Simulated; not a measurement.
# Bands by layer and vacuum level of the (100) face of CsCl-type AlCo (8-atom slab), part 2 of 2

How far below the vacuum do the levels of the (100) face of CsCl-type AlCo (8-atom slab) lie, and where along the normal do they sit?

DFT, PBE, plane-wave PAW, default files, scalar-relativistic.

So far, work function, upper face (eV): step 3 (relaxation) 3.80.

### 4. Bands by layer (continued)

The DOS has structure finer than the step of the table below, so its rows give means over 0.5 eV, whole bins alone (the curve runs from -12.6 to 2.48 eV). Peaks (eV: height): total -1.32: 20.3; Co 3d -1.32: 18.8; Al 3p -3.33: 2.46, 0.47: 1.43; Al 3s -7.42: 0.679, -6.83: 0.777, -5.83: 0.829, -5.33: 0.917; Co 4s -9.93: 0.285, -8.53: 0.329, -3.33: 0.334, -1.52: 0.356.

* holds the states left over by the projection beside any projected weight of its own. DOS against E, zero at the Fermi level; means over each step; values in states/eV/cell:

| E (eV) | total | Co 3d | Al 3p | Al 3s | Co 4s | Co 4p* |
| --- | --- | --- | --- | --- | --- | --- |
| -11.5 | 0 | 0 | 0 | 1.0e-6 | 1.3e-6 | 0 |
| -11.0 | 0.0561 | 0 | 0.00466 | 0.0224 | 0.0290 | 1.0e-4 |
| -10.5 | 0.330 | 2.8e-4 | 0.0513 | 0.124 | 0.153 | 9.6e-4 |
| -10.0 | 0.594 | 0.00166 | 0.146 | 0.215 | 0.228 | 0.00296 |
| -9.5 | 0.642 | 0.00407 | 0.206 | 0.219 | 0.208 | 0.00442 |
| -9.0 | 0.854 | 0.00915 | 0.305 | 0.295 | 0.237 | 0.00736 |
| -8.5 | 1.15 | 0.0217 | 0.449 | 0.398 | 0.270 | 0.0120 |
| -8.0 | 1.03 | 0.0324 | 0.435 | 0.340 | 0.205 | 0.0122 |
| -7.5 | 1.41 | 0.0596 | 0.559 | 0.553 | 0.223 | 0.0199 |
| -7.0 | 1.63 | 0.110 | 0.650 | 0.644 | 0.199 | 0.0251 |
| -6.5 | 1.77 | 0.187 | 0.697 | 0.694 | 0.163 | 0.0289 |
| -6.0 | 2.01 | 0.348 | 0.758 | 0.736 | 0.137 | 0.0316 |
| -5.5 | 2.48 | 0.636 | 0.913 | 0.741 | 0.160 | 0.0334 |
| -5.0 | 2.64 | 0.866 | 0.914 | 0.673 | 0.152 | 0.0327 |
| -4.5 | 2.34 | 0.827 | 0.946 | 0.353 | 0.181 | 0.0299 |
| -4.0 | 3.29 | 1.35 | 1.28 | 0.358 | 0.247 | 0.0510 |
| -3.5 | 5.99 | 3.27 | 2.06 | 0.281 | 0.302 | 0.0850 |
| -3.0 | 8.03 | 5.47 | 2.09 | 0.171 | 0.151 | 0.147 |
| -2.5 | 8.75 | 6.72 | 1.69 | 0.0610 | 0.0999 | 0.178 |
| -2.0 | 9.09 | 7.80 | 0.855 | 0.0470 | 0.223 | 0.174 |
| -1.5 | 17.3 | 15.8 | 0.839 | 0.0669 | 0.300 | 0.282 |
| -1.0 | 15.4 | 14.1 | 0.759 | 0.0698 | 0.199 | 0.309 |
| -0.5 | 6.43 | 5.28 | 0.691 | 0.0802 | 0.201 | 0.175 |
| 0.0 | 5.50 | 4.06 | 0.975 | 0.144 | 0.180 | 0.139 |
| 0.5 | 5.98 | 3.94 | 1.35 | 0.279 | 0.251 | 0.155 |
| 1.0 | 4.03 | 2.02 | 1.33 | 0.276 | 0.203 | 0.197 |
| 1.5 | 2.89 | 1.11 | 1.18 | 0.232 | 0.149 | 0.215 |
| 2.0 | 1.69 | 0.468 | 0.747 | 0.161 | 0.106 | 0.207 |

This run's widths, added to any smearing of the DOS itself: Gaussian 0.45 eV, Lorentzian 0.05 eV plus 0.05 an eV of depth. Intensity against binding energy, zero at the Fermi level; values in % of the maximum within 13 eV:

| binding energy (eV) | 21.2 eV | 40.8 eV | 1486.7 eV | 8047.8 eV |
| --- | --- | --- | --- | --- |
| -1.0 | 0.704 | 0.722 | 0.718 | 1.26 |
| -0.5 | 1.45 | 1.53 | 1.48 | 2.50 |
| 0.0 | 12.8 | 14.6 | 13.4 | 24.6 |
| 0.5 | 28.3 | 27.3 | 31.9 | 49.0 |
| 1.0 | 76.6 | 72.3 | 80.3 | 82.2 |
| 1.5 | 95.2 | 96.8 | 93.8 | 97.2 |
| 2.0 | 54.7 | 56.8 | 53.8 | 63.0 |
| 2.5 | 46.9 | 51.5 | 44.5 | 48.5 |
| 3.0 | 42.6 | 48.7 | 39.5 | 56.7 |
| 3.5 | 28.2 | 31.5 | 27.2 | 66.9 |
| 4.0 | 16.3 | 17.6 | 16.2 | 61.5 |
| 4.5 | 13.0 | 14.2 | 12.6 | 57.5 |
| 5.0 | 14.1 | 15.0 | 13.5 | 68.6 |
| 5.5 | 12.3 | 12.8 | 12.2 | 71.8 |
| 6.0 | 9.68 | 9.67 | 9.97 | 68.6 |
| 6.5 | 8.07 | 7.88 | 8.63 | 67.7 |
| 7.0 | 6.95 | 6.72 | 7.69 | 66.8 |
| 7.5 | 5.62 | 5.37 | 6.55 | 62.1 |
| 8.0 | 4.23 | 4.07 | 5.27 | 54.1 |
| 8.5 | 3.79 | 3.56 | 4.98 | 54.2 |
| 9.0 | 3.05 | 2.76 | 4.23 | 48.2 |
| 9.5 | 2.41 | 2.08 | 3.59 | 42.7 |
| 10.0 | 1.93 | 1.57 | 3.03 | 37.2 |
| 10.5 | 1.22 | 0.940 | 2.01 | 25.2 |
| 11.0 | 0.612 | 0.482 | 0.977 | 11.8 |
| 11.5 | - | 0.266 | 0.439 | 4.71 |
| 12.0 | - | 0.188 | 0.273 | 2.64 |
| 12.5 | - | 0.148 | 0.200 | 1.79 |

Maxima picked by a test of local sharpness, so broad peaks and shoulders can be missing; peaks within 0.45 eV of a curve's cut are left out. Valence peaks, by row:

| photon energy (eV) | binding energy (eV) | height (% of the maximum within 13 eV) | main shell | its share (%) |
| --- | --- | --- | --- | --- |
| 21.2 | 5.05 | 14.13 | Co 3d | 48.05 |
| 21.2 | 1.35 | 100 | Co 3d | 97.49 |
| 40.8 | 5 | 15.03 | Co 3d | 49.72 |
| 40.8 | 2.6 | 51.77 | Co 3d | 88.09 |
| 40.8 | 1.4 | 100 | Co 3d | 96.98 |
| 1487 | 5.1 | 13.56 | Co 3d | 44.57 |
| 1487 | 1.35 | 100 | Co 3d | 97.12 |
| 8048 | 8.4 | 54.71 | Co 4s | 54.71 |
| 8048 | 5.3 | 72.67 | Al 3s | 68.03 |
| 8048 | 3.45 | 67.14 | Co 4s | 46.98 |
| 8048 | 1.4 | 100 | Co 3d | 62.3 |

From the Fermi level. Planar mean, electrostatic potential against z:

| z (Å) | planar mean, electrostatic potential (eV) |
| --- | --- |
| 0 | 4.11 |
| 1 | 4.38 |
| 2 | 4.49 |
| 3 | 4.49 |
| 4 | 4.48 |
| 5 | 4.47 |
| 6 | 4.26 |
| 7 | 1.85 |
| 8 | -13.0 |
| 9 | -6.10 |
| 10 | -6.78 |
| 11 | -12.7 |
| 12 | -5.99 |
| 13 | -6.92 |
| 14 | -11.8 |
| 15 | -5.98 |
| 16 | -6.66 |
| 17 | -12.2 |
| 18 | -6.26 |
| 19 | -0.762 |
| 20 | 3.26 |
| 21 | 3.72 |
| 22 | 3.77 |
| 23 | 3.78 |
| 24 | 3.78 |
| 25 | 3.87 |

Shapes are the site's partial DOS without matrix elements, which overweights lines from ligand s bands. Intensity against emission energy less the core level's binding energy, zero at the Fermi level; read off at these points; values in % of the unpolarised maximum:

| emission energy less the core level's binding energy (eV) | Al K-beta | Al K-beta, E along x | Al K-beta, E along y | Al K-beta, E along z | Al L2,3 | Co L-alpha |
| --- | --- | --- | --- | --- | --- | --- |
| -12.0 | 1.55 | 1.62 | 1.62 | 1.42 | 1.82 | 0.232 |
| -11.0 | 3.24 | 3.34 | 3.34 | 3.03 | 7.27 | 0.296 |
| -10.0 | 8.99 | 9.33 | 9.33 | 8.30 | 26.2 | 0.401 |
| -9.0 | 17.1 | 18.1 | 18.1 | 15.0 | 39.4 | 0.600 |
| -8.0 | 25.4 | 27.7 | 27.7 | 20.8 | 51.5 | 0.999 |
| -7.0 | 34.2 | 38.1 | 38.1 | 26.4 | 83.2 | 1.89 |
| -6.0 | 42.1 | 46.3 | 46.3 | 33.8 | 95.8 | 4.03 |
| -5.0 | 51.2 | 51.6 | 51.6 | 50.3 | 87.6 | 7.83 |
| -4.0 | 71.5 | 72.1 | 72.1 | 70.3 | 49.5 | 15.0 |
| -3.2 | 99.9 | 102 | 102 | 96.0 | 33.5 | 33.9 |
| -3.1 | 99.6 | 102 | 102 | 95.6 | 29.8 | 36.6 |
| -3.0 | 98.7 | 101 | 101 | 94.8 | 25.7 | 39.2 |
| -2.0 | 57.3 | 55.1 | 55.1 | 61.8 | 8.43 | 63.7 |
| -1.0 | 43.1 | 39.6 | 39.6 | 49.7 | 10.5 | 87.7 |
| 0.0 | 24.8 | 17.6 | 17.6 | 34.0 | 9.23 | 22.4 |
| 1.0 | 3.81 | 3.32 | 3.32 | 4.48 | 0.514 | 3.73 |

Window up to 2.5 eV. Shell moments, by row:

| element | shell | occupied states an atom | centre of occupied part (eV) | rms width of occupied part (eV) | centre up to the window's top (eV) | rms width up to the window's top (eV) |
| --- | --- | --- | --- | --- | --- | --- |
| Al | 3s | 0.9001 | -6.185 | 2.131 | -5.166 | 3.234 |
| Al | 3p | 2.217 | -4.092 | 2.345 | -2.829 | 3.053 |
| Co | 4s | 0.5446 | -5.414 | 3.167 | -4.267 | 3.82 |
| Co | 4p* | 0.2144 | -2.385 | 1.927 | -0.9964 | 2.422 |
| Co | 3d | 8.123 | -1.889 | 1.197 | -1.546 | 1.44 |

Recipe: projected DOS times atomic cross section and asymmetry factor (linear light, 10° from the polarisation), occupied states only, Fermi edge at 300 K, a Lorentzian width of 0.05 eV growing by 0.05 eV per eV of binding energy, and a resolution of 0.45 eV. Each atom is damped by exp[−depth/(λ cos θ)], θ = 75° from the normal, λ from the universal curve. Curves are cut 10 eV under the photon energy, above any shell that the free atom's threshold puts out of reach, or at the lower edge of the window: 11.2 eV at 21.2 eV, 12.7 eV at 40.8 eV, 12.7 eV at 1486.7 eV and 12.7 eV at 8047.8 eV. A star in tables and legends marks shells that hold the states left over by the projection (1.6 % of the filled ones), a stand-in for orbitals that the files don't project on. Matrix elements of the solid and inelastic losses aren't modelled, nor non-dipole terms, which matter above 3 keV.

How the area divides among the shells (%):

| shell | 21.2 eV | 40.8 eV | 1486.7 eV | 8047.8 eV |
| --- | --- | --- | --- | --- |
| Al 3s | 12.4 | 9.7 | 12.1 | 38.0 |
| Al 3p | 3.4 | 9.4 | 2.1 | 0.9 |
| Co 4s | 1.1 | 0.6 | 5.3 | 40.4 |
| Co 3d | 82.2 | 80.3 | 80.0 | 19.9 |

Regions along c: top from 15.9 to 22.0 Å, middle from 10.9 to 15.1 Å, bottom from 4.0 to 10.1 Å.

The largest force component on a free atom is 0.023 eV/Å, so the atoms are at rest for these settings too. At the Fermi level the DOS is 5.46 states/eV a cell, and on the broadened curves Co 3d holds 72 % of the total there.

### 5. Core holes

System of this step: AlCo. The cell holds 32 atoms: 16 Al and 16 Co. Cell: a = 5.639 Å, b = 5.639 Å, c = 25.868 Å, α = 90.0°, β = 90.0°, γ = 90.0°. It derives from AlCo. How the cell was made: stoichiometric; faces unlike. Regions: L1, 4 atoms (4 Al); L2, 4 atoms (4 Co); L3, 4 atoms (4 Al); mid, 8 atoms (4 Co and 4 Al); rest, 12 atoms (8 Co and 4 Al). Vacuum lies along c.

Core levels are what XPS measures. Each chosen atom gets a core hole in a self-consistent pass of its own, in a cell repeated 2×2×1 to part the hole from its images.

The input, input.yaml:

```yaml
crystal:
  lattice:
    - [5.63880642, 0.0, 0.0]
    - [0.0, 5.63880642, 0.0]
    - [0.0, 0.0, 25.867911235]
  atoms:
    - { symbol: Al, position: [0.5, 0.5, 0.6977086677] }
    - { symbol: Al, position: [0.5, 1.0, 0.6977086677] }
    - { symbol: Al, position: [1.0, 0.5, 0.6977086677] }
    - { symbol: Al, position: [1.0, 1.0, 0.6977086677] }
    - { symbol: Co, position: [0.25, 0.25, 0.6454250234], spin: 2.0 }
    - { symbol: Co, position: [0.25, 0.75, 0.6454250234], spin: 2.0 }
    - { symbol: Co, position: [0.75, 0.25, 0.6454250234], spin: 2.0 }
    - { symbol: Co, position: [0.75, 0.75, 0.6454250234], spin: 2.0 }
[... 20 atom lines left out ...]
    - { symbol: Co, position: [0.25, 0.25, 0.30926347], spin: 2.0 }
    - { symbol: Co, position: [0.25, 0.75, 0.30926347], spin: 2.0 }
    - { symbol: Co, position: [0.75, 0.25, 0.30926347], spin: 2.0 }
    - { symbol: Co, position: [0.75, 0.75, 0.30926347], spin: 2.0 }
magnetization:
  spin_polarized: true
kpoints:
  mp_grid: { grid: [8, 8, 1] }
scf:
  occupations: { method: fermi_dirac, width: 0.05 }
  n_extra_bands: 8
hamiltonian:
  xc: pbe
  pseudopotentials: { kind: paw }
output:
  forces: true
  write_potential: true
  volumetric_format: []
  core_levels: { shells: { Co: "2p", Al: "2p" }, counted_from: fermi_level }
efield:
  axis: 3
  dipole_correction: true
```

The run is started by

```
> dft run input.yaml --threads 4 --pin off --max-ram 12288MiB --backend cpu --events-out ev --progress --plain --runs-dir out
```

Run time: 0.1 s. Hardware: 4 threads of Intel Xeon Platinum 8259CL at 2.50GHz (Skylake/Cascade Lake), shared host; peak memory 0.091 GiB.

The run ended with an error.

The program's message: “Error: inconsistent input (scf.n_extra_bands): n_bands = 168 cannot host the net starting moment |Σ_I m_I| = 32.0000 μB: with N_el = 320 the majority spin channel must hold (N_el + |M|)/2 = 176.0000 e …”

### 6. Maps in the surface zone

System of this step: AlCo. The cell holds 8 atoms: 4 Al and 4 Co. Cell: a = 2.819 Å, b = 2.819 Å, c = 25.868 Å, α = 90.0°, β = 90.0°, γ = 90.0°. It derives from AlCo. How the cell was made: stoichiometric; faces unlike. Regions: L1, 1 atom (1 Al); L2, 1 atom (1 Co); L3, 1 atom (1 Al); mid, 2 atoms (1 Co and 1 Al); rest, 3 atoms (2 Co and 1 Al). Vacuum lies along c.

Analysers record intensity over the zone at fixed energy, so the same weights are taken on a square grid of wave vectors.

The input, input.yaml:

```yaml
crystal:
  lattice:
    - [2.81940321, 0.0, 0.0]
    - [0.0, 2.81940321, 0.0]
    - [0.0, 0.0, 25.867911235]
  atoms:
    - { symbol: Al, position: [1.0, 1.0, 0.6977086677] }
    - { symbol: Co, position: [0.5, 0.5, 0.6454250234], spin: 2.0 }
    - { symbol: Al, position: [1.0, 1.0, 0.5869857904] }
    - { symbol: Co, position: [0.5, 0.5, 0.5307489565], spin: 2.0 }
    - { symbol: Al, position: [1.0, 1.0, 0.4744258513] }
    - { symbol: Co, position: [0.5, 0.5, 0.418255773], spin: 2.0 }
    - { symbol: Al, position: [1.0, 1.0, 0.363759622] }
    - { symbol: Co, position: [0.5, 0.5, 0.30926347], spin: 2.0 }
magnetization:
  spin_polarized: true
kpoints:
  mp_grid: { grid: [14, 14, 1] }
scf:
  occupations: { method: fermi_dirac, width: 0.05 }
  n_extra_bands: 8
hamiltonian:
  xc: pbe
  pseudopotentials: { kind: paw }
output:
  forces: true
  write_potential: true
  volumetric_format: []
  eigenstates:
    kpoints:
      - [0.3798663, 0.3798663, 0.0]
      - [0.4418796, 0.3798663, 0.0]
      - [-0.496107, 0.3798663, 0.0]
      - [-0.4340936, 0.3798663, 0.0]
      - [-0.3720802, 0.3798663, 0.0]
      - [-0.3100669, 0.3798663, 0.0]
      # [... 58 more points ...]
      - [0.0, -0.0620134, 0.0]
      - [0.0, 0.0, 0.0]
    e_range: [-3.0, 1.5]
    unfold:
      supercell_matrix: [[1, 0, 0], [0, 1, 0], [0, 0, 1]]
      layers:
        axis: 3
        edges: [0.154632, 0.391008, 0.421982, 0.58499, 0.616204, 0.85234]
efield:
  axis: 3
  dipole_correction: true
```

Elapsed: 73 s, on 4 threads; peak memory 1 GiB; 4.7 min of CPU time.

A(k, E = +0.00 eV), top over kx and ky. Zero: Fermi level; centre [0, 0, 0]; axes [1, 0, 0], [0, 1, 0].

Ten even steps from '0' (0.37 eV⁻¹) to '9' (3.57 eV⁻¹):
```
161520021595120025161
623267865696568762326
134213322595223312431
522356686797686653225
261540021484120045162
073600200535002006370
083602004111400206380
262820031343130028262
152610413777314016251
565745137535731547565
999983147323741389999
565745137535731547565
152610413777314016251
262820031343130028262
083602004111400206380
073600200535002006370
261540021484120045162
522356686797686653225
134213322595223312431
623267865696568762326
161520021595120025161
```
Columns: kx (Å⁻¹) from -1.38 to 1.38; rows upwards: ky (Å⁻¹) from -1.38 to 1.38.

A(k, E = -0.50 eV), top over kx and ky. Zero: Fermi level; centre [0, 0, 0]; axes [1, 0, 0], [0, 1, 0].

Ten even steps from '0' (0.37 eV⁻¹) to '9' (3.02 eV⁻¹):
```
145411300111003114541
466642251222152246664
567744273222372447765
467633341121143336764
144303300111003303441
124334000111000433421
322330001111100033223
057400012353210004750
013100124989421001310
122111139666931111221
122211158666851112221
122111139666931111221
013100124989421001310
057400012353210004750
322330001111100033223
124334000111000433421
144303300111003303441
467633341121143336764
567744273222372447765
466642251222152246664
145411300111003114541
```
Columns: kx (Å⁻¹) from -1.38 to 1.38; rows upwards: ky (Å⁻¹) from -1.38 to 1.38.

Levels are drawn here with a half width of 0.1 eV, so heights of A(k,E) don't compare between steps with other widths.

In the map at +0.00 eV the intensity peaks 1.11 Å⁻¹ from the map's centre (the map runs past the first zone), and 73 % of the points pass 30 % of that peak; the grid step of 0.14 Å⁻¹ is coarse against sharp contours.

### 7. Other settings: basis.xc_grid = 3

This step: DFT, PBE, plane-wave PAW, default files, scalar-relativistic; changed: basis.xc_grid = 3.

Some settings are changed to see whether the read-outs move.

input.yaml, the sections that differ from step 6:

```yaml
output:
  forces: true
  write_potential: true
  volumetric_format: []
  dos:
    projected: true
    de: 0.05
    e_range: [-30, 12]
    method: { smearing: { sigma: 0.15, scheme: gaussian } }
basis:
  xc_grid: 3
# crystal, magnetization, kpoints, scf, hamiltonian, efield: as in step 6
```

Wall time 49 s (4 threads); peak memory 0.95 GiB.

The work function move by 0.00 eV at most against the base run, so this change doesn't matter for them.

### 8. What came out

```
work function                                                                : 3.78 eV (other face 4.49 eV)
Co 3d centre of the filled part above −10 eV, from the plotted curve, middle : -1.97 eV
```

**Reading.** The Fermi level of the (100) face of CsCl-type AlCo (8-atom slab) lies 3.78 eV (other face 4.49 eV) below the vacuum. Only the strongest levels a point were stored, too few to count surface states. At 21.2 eV the valence spectrum has its highest listed peak within 10.8 eV at 1.4 eV (Co 3d). At 1486.7 eV the valence spectrum has its highest listed peak within 12.2 eV at 1.4 eV (Co 3d). The shell named is the one with most of the intensity, cross sections included, not always the one with most states there. In the main run, from 1486.7 eV towards hard X-rays the Co 4s share grows by 35 points, as its cross section falls more slowly with photon energy than those of the shells it gains on. The state is magnetic, reached from one typed start. The structure comes from a computed Materials Project entry, not from a measurement. Small or evenly spaced maxima in the DOS and spectra can be ripples of the k-mesh or the slab's few quantum-well levels. The slab's own atoms span 10.0 Å, so bulk bands appear as a few quantum-well levels, and states of the two faces can mix.

[Logs are printed without paths, hosts, clocks, repeated set-up lines and the standing remarks that a program may print on its own settings, such as how far it seeks lower states.]

[Hosts, paths, dates, database ids (printed as entryN), source tags and the programs' standing remarks are cut or masked in the printed files.]

[Maps of the electrostatic potential energy from the program leave out the sawtooth potential of an applied field or a dipole correction, so their vacuum need not be flat; work functions include it.]
